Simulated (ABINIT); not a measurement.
Planning a run of ABINIT 10.8.3 on CaF2 (Fluorite). The input:

```
acell 3*1.0 Angstrom
rprim 
  0.000000000000 2.731000000000 2.731000000000
  2.731000000000 0.000000000000 2.731000000000
  2.731000000000 2.731000000000 -0.000000000000
ntypat 2
znucl 20 9
natom 3
typat 1 2 2
xred 
  0.000000000000 0.000000000000 0.000000000000
  0.250000000000 0.250000000000 0.250000000000
  0.750000000000 0.750000000000 0.750000000000
pp_dirpath "pseudos"
pseudos "Ca.upf, F.upf"
ecut 36
ngkpt 4 4 4
nshiftk 1
shiftk 0 0 0
kptopt 1
chksymbreak 0
istwfk *1
occopt 1
irdwfk 1
optdriver 4
nband 78
gwcalctyp 27
ecutsigx 36
symsigma 0
nkptgw 8
kptgw 
  0.0000000000 0.0000000000 0.0000000000
  0.2500000000 0.0000000000 0.0000000000
  0.5000000000 0.0000000000 0.0000000000
  0.2500000000 0.2500000000 0.0000000000
  0.5000000000 0.2500000000 0.0000000000
  -0.2500000000 0.2500000000 0.0000000000
  0.5000000000 0.5000000000 0.0000000000
  -0.2500000000 0.5000000000 0.2500000000
bdgw 
  7 18
  7 18
  7 18
  7 18
  7 18
  7 18
  7 18
  7 18
ecuteps 5
irdscr 1
irdqps 1
rhoqpmix 0.3
indata_prefix "in"
outdata_prefix "out"
tmpdata_prefix "tmp"
```

```sh
OMP_NUM_THREADS=1 mpirun -n 4 abinit run.abi > log
```

**Question.** Estimate wall time and host memory on 4 MPI ranks of Arm Neoverse V1, shared host.

It took 34 s; on shared hardware allow 17 s to 67 s. Peak host memory was 0.92 GiB.

[Paths, hosts, dates, memory and timing lines, banners, echoed tables and standing remarks are left out of the program output.]

[Logs are printed without paths, hosts, clocks, repeated set-up lines and the standing remarks that a program may print on its own settings, such as how far it seeks lower states.]

[Runs of the session that timed out or met a known fault of the program may be left out.]

[Hosts, paths, dates, database ids (printed as entryN), source tags and the programs' standing remarks are cut or masked in the printed files.]

[G0W0 gaps are taken among the corrected bands and points alone; a level outside them can change the order at an edge.]

[Where the unnamed code stands beside ABINIT at settings called matched, ABINIT's density can come from a denser mesh and the files from another edition; pairs whose starting gaps differed by over 0.03 eV were left out, so agreement reads better than it is.]
